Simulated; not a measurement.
# Lattice thermal conductivity of rock-salt CaO at a boundary length of 10 nm, and the heating of a thin wire

I have a full phonon calculation for CaO with walls 10 nm apart, and I want to check by hand that its conductivity makes sense. CaO is a wide-gap insulator, so the lattice carries practically all the heat. If a thin wire of it is the only way out for the heat of a small device, the bulk conductivity could badly understate the temperature rise. I try two estimates: one mean free path for all phonons, then the spectrum of paths in seven bins.

## What a wall does to a mean free path

In the relaxation-time picture each mode contributes its heat capacity per volume $C$, speed $v$ and mean free path $\Lambda$:

$$\kappa=\frac{1}{3}\sum C\,v\,\Lambda .$$

The scattering rate in the bulk is $v/\Lambda$. I add a wall rate $v/L$ by Matthiessen's rule, which treats the wall as one more independent scatterer, equally effective everywhere in the cross-section. The total rate $v/\Lambda+v/L$ gives the new path

$$\Lambda'=\frac{\Lambda}{1+\Lambda/L}.$$

I leave $C$ and $v$ at their bulk values, which neglects confinement of the phonon spectrum. Each mode's part of $\kappa$ is then scaled by $1/(1+\Lambda/L)$.

For a round wire with fully diffuse walls, Casimir's length $L$ is the diameter. In a fine-grained film $L$ is set by the grains and by how well their boundaries scatter, so it need not be the film thickness.

| quantity | symbol | value | unit | origin |
| --- | --- | --- | --- | --- |
| bulk conductivity at 300 K, population part, a third of the trace | $\kappa_0$ | 36.81 | W/(m K) | computed [1] |
| mean free path below which half of κ is carried | $\Lambda_{1/2}$ | 37.0 | nm | computed [1] |
| boundary length | $L$ | 10 | nm | setting of the run |
| length of a round wire of diameter L, heated at one end and cooled at the other | $\ell$ | 200 | nm | chosen condition |
| power | $P$ | 0.2 | µW | chosen condition |

[1] Computed: unnamed code, plane waves and PAW, LDA, three-phonon and isotope scattering, relaxation-time approximation, summed on a 23×23×23 mesh of wave vectors.

The starting structure of one or more of the runs came from the Crystallography Open Database.

## One path for everything

As the single path I take $\Lambda_{1/2}$, which splits the bulk heat flow into equal halves:

$$\kappa_{\rm grey}=\frac{\kappa_0}{1+\Lambda_{1/2}/L}=\frac{36.81}{1+37.0/10}=7.83\ \mathrm{W/(m\,K)} .$$

## The spectrum in seven bins

The suppression changes smoothly with $\ln\Lambda$, so half-decade bins should be fine enough. With $\Delta F_i$ the share of $\kappa_0$ in bin $i$, I evaluate the suppression at the geometric middle. The first and last bins have no such middle, and I treat them as if they were the half decades next to their finite edges.

Share of κ₀ carried by phonons in each half decade of mean free path (from the cumulative curve), and its suppression 1/(1 + Λ/L) at the geometric middle (computed: unnamed code, plane waves and PAW, LDA, three-phonon and isotope scattering, relaxation-time approximation, summed on a 23×23×23 mesh of wave vectors):

| from (nm) | to (nm) | share | Λ (nm) | 1/(1 + Λ/L) | product |
| --- | --- | --- | --- | --- | --- |
| 0 | 3.16 | 0.022 | 1.78 | 0.8489 | 0.0187 |
| 3.16 | 10.0 | 0.118 | 5.62 | 0.6402 | 0.0755 |
| 10.0 | 31.6 | 0.320 | 17.8 | 0.3597 | 0.1151 |
| 31.6 | 100 | 0.236 | 56.2 | 0.1511 | 0.0357 |
| 100 | 316 | 0.079 | 178 | 0.0532 | 0.0042 |
| 316 | 1000 | 0.079 | 562 | 0.0175 | 0.0014 |
| 1000 | end | 0.146 | 1780 | 0.0056 | 0.0008 |
| sum |  | 1.000 |  |  | 0.2514 |

The sum of the last column gives

$$\kappa_{\rm spec}=\kappa_0\sum_i\frac{\Delta F_i}{1+\Lambda_i/L}=36.81\times0.2514=9.25\ \mathrm{W/(m\,K)} .$$

About a quarter of the bulk conductivity is left. Paths below 10 nm carry only 14 % of the heat in the bulk, but more than a third of what survives in the wire.

The single path that would reproduce this sum is

$$\Lambda_{\rm eff}=L\left(\frac{1}{0.2514}-1\right)=10\times\left(\frac{1}{0.2514}-1\right)=29.8\ \mathrm{nm},$$

shorter than $\Lambda_{1/2}$.

## Heating of the wire

The wire is heated at one end and cooled at the other, so the whole power $P$ crosses every section. No path $\Lambda'$ exceeds 10 nm, which is far below the length of 200 nm, and Fourier's law along the wire is therefore reasonable. With $A=\pi L^2/4$,

$$\Delta T=\frac{P\,\ell}{\kappa_{\rm spec}A}=\frac{0.2\times10^{-6}\times200\times10^{-9}}{9.25\times\pi\times(10\times10^{-9})^2/4}=55.1\ \mathrm{K}.$$

The bulk conductivity would have given

$$\Delta T_{\rm bulk}=55.1\times0.2514=13.9\ \mathrm{K}.$$

| step | symbol | value | unit |
| --- | --- | --- | --- |
| conductivity with the one path Λ½ | $\kappa_{\rm grey}$ | 7.83 | W/(m K) |
| conductivity from the spectrum | $\kappa_{\rm spec}$ | 9.25 | W/(m K) |
| single path that would give the same result at this size | $\Lambda_{\rm eff}$ | 29.8 | nm |
| temperature difference | $\Delta T$ | 55.1 | K |
| the same with the bulk conductivity | $\Delta T_{\rm bulk}$ | 13.9 | K |

## Against the mode-by-mode sum

| quantity | this estimate | held against | unit | estimate less reference |
| --- | --- | --- | --- | --- |
| conductivity, one path | 7.83 | 8.96 (a) | W/(m K) | −1.13 (−12.6 %) |
| conductivity, binned spectrum | 9.25 | 8.96 (a) | W/(m K) | +0.29 (+3.2 %) |

(a) Full calculation: unnamed code, plane waves and PAW, LDA, three-phonon and isotope scattering, relaxation-time approximation, summed on a 23×23×23 mesh of wave vectors, a boundary rate v/L added to every mode.

The reference applies the same wall rule to every mode of the same run. The small excess of the binned sum therefore measures only the coarseness of my bins. Neither comparison tests the wall rule or the LDA phonons.

The miss of the one-path model says more. It is too low because it gives every phonon the suppression of a 37.0 nm path, while the walls cut the short-path phonons much less than that. The other boundary lengths of the run show that this error changes sign.

The run's values at all its boundary lengths, 300 K (computed: unnamed code, plane waves and PAW, LDA, three-phonon and isotope scattering, relaxation-time approximation, summed on a 23×23×23 mesh of wave vectors):

| L (nm) | κ (W/(m K)) | one-path model |
| --- | --- | --- |
| 30 | 15.2 | 16.5 |
| 100 | 22.1 | 26.9 |
| 300 | 27.0 | 32.8 |
| 1000 | 31.0 | 35.5 |
| 10000 | 35.6 | 36.7 |
| 100000 | 36.7 | 36.8 |

At 30 nm the one-path model is already too high, and at 100 nm it is too high by 4.8 W/(m K). There it leaves every phonon about 0.73 of its bulk contribution. That is too little for the short paths, but far too much for the long tail of the real spectrum, and the tail's error is the larger. Matching the run at 100 nm would take a path longer than $\Lambda_{1/2}$, whereas at 10 nm it takes a shorter one. No single path describes CaO at all sizes.

That tail also makes me cautious about the bulk value. A share of 0.146 lies beyond 1000 nm, in long waves which a finite mesh of wave vectors samples with few points. If this share were spurious, $\kappa_0$ would drop by about 15 %, but the wire would lose only 0.0008 out of 0.2514. I trust the conductivity of the wire more than the factor by which it has fallen.

## Using the number

For a design I would take 9 W/(m K) and a rise of 55 to 60 K. A budget of 100 K has room for that; a budget of 20 K, which the bulk value would seem to satisfy, does not.

The wire is forgiving about the intrinsic paths. If all of them change by a small fraction, a mode's contribution changes by $1/(1+\Lambda/L)$ times that fraction. Averaged with the products in the bin table as weights, this factor is about 0.4. An error of 20 to 30 % in the paths, which I would allow for LDA in a simple oxide, thus becomes roughly 10 % in $\kappa$. With the cold end at 300 K, the shortening of the paths towards the hot end adds at most a few per cent to $\Delta T$.

The diameter is less forgiving. The same average gives $\kappa$ a local power of about 0.6 in $L$, and the area adds a power of 2, so $\Delta T$ varies roughly as $L^{-2.6}$. An error of 1 nm in the diameter shifts the rise by about a quarter. This matters for CaO in particular, because moist air turns its surface to hydroxide and narrows the oxide core. An experiment would need a dry or capped wire, with the diameter of the core measured.

Partly specular walls would lower the rise. Contact resistance would add to the measured difference, and wires of several lengths would separate it, since only the wire's own part grows with $\ell$. With the diameter known to 1 nm and the contacts separated, I would use the estimate for decisions that can bear an error of about a third.

Measured cost of this study's runs, whether or not they are used above (LDA, CaO, cutoff 420 eV), all on 4 threads of Arm Neoverse V1, shared host:

| run | atoms | k-mesh | q-mesh | third-order supercell | dense mesh | wall time |
| --- | --- | --- | --- | --- | --- | --- |
| cell relaxation | 2 | 8×8×8 | – | – | – | 2 s |
| cell relaxation | 2 | 9×9×9 | – | – | – | 0.68 s |
| finite-displacement phonons and thermal conductivity | 2 in the unit cell | 6×6×6 | 6×6×6 | 3×3×3 | 23×23×23 | 19 min |
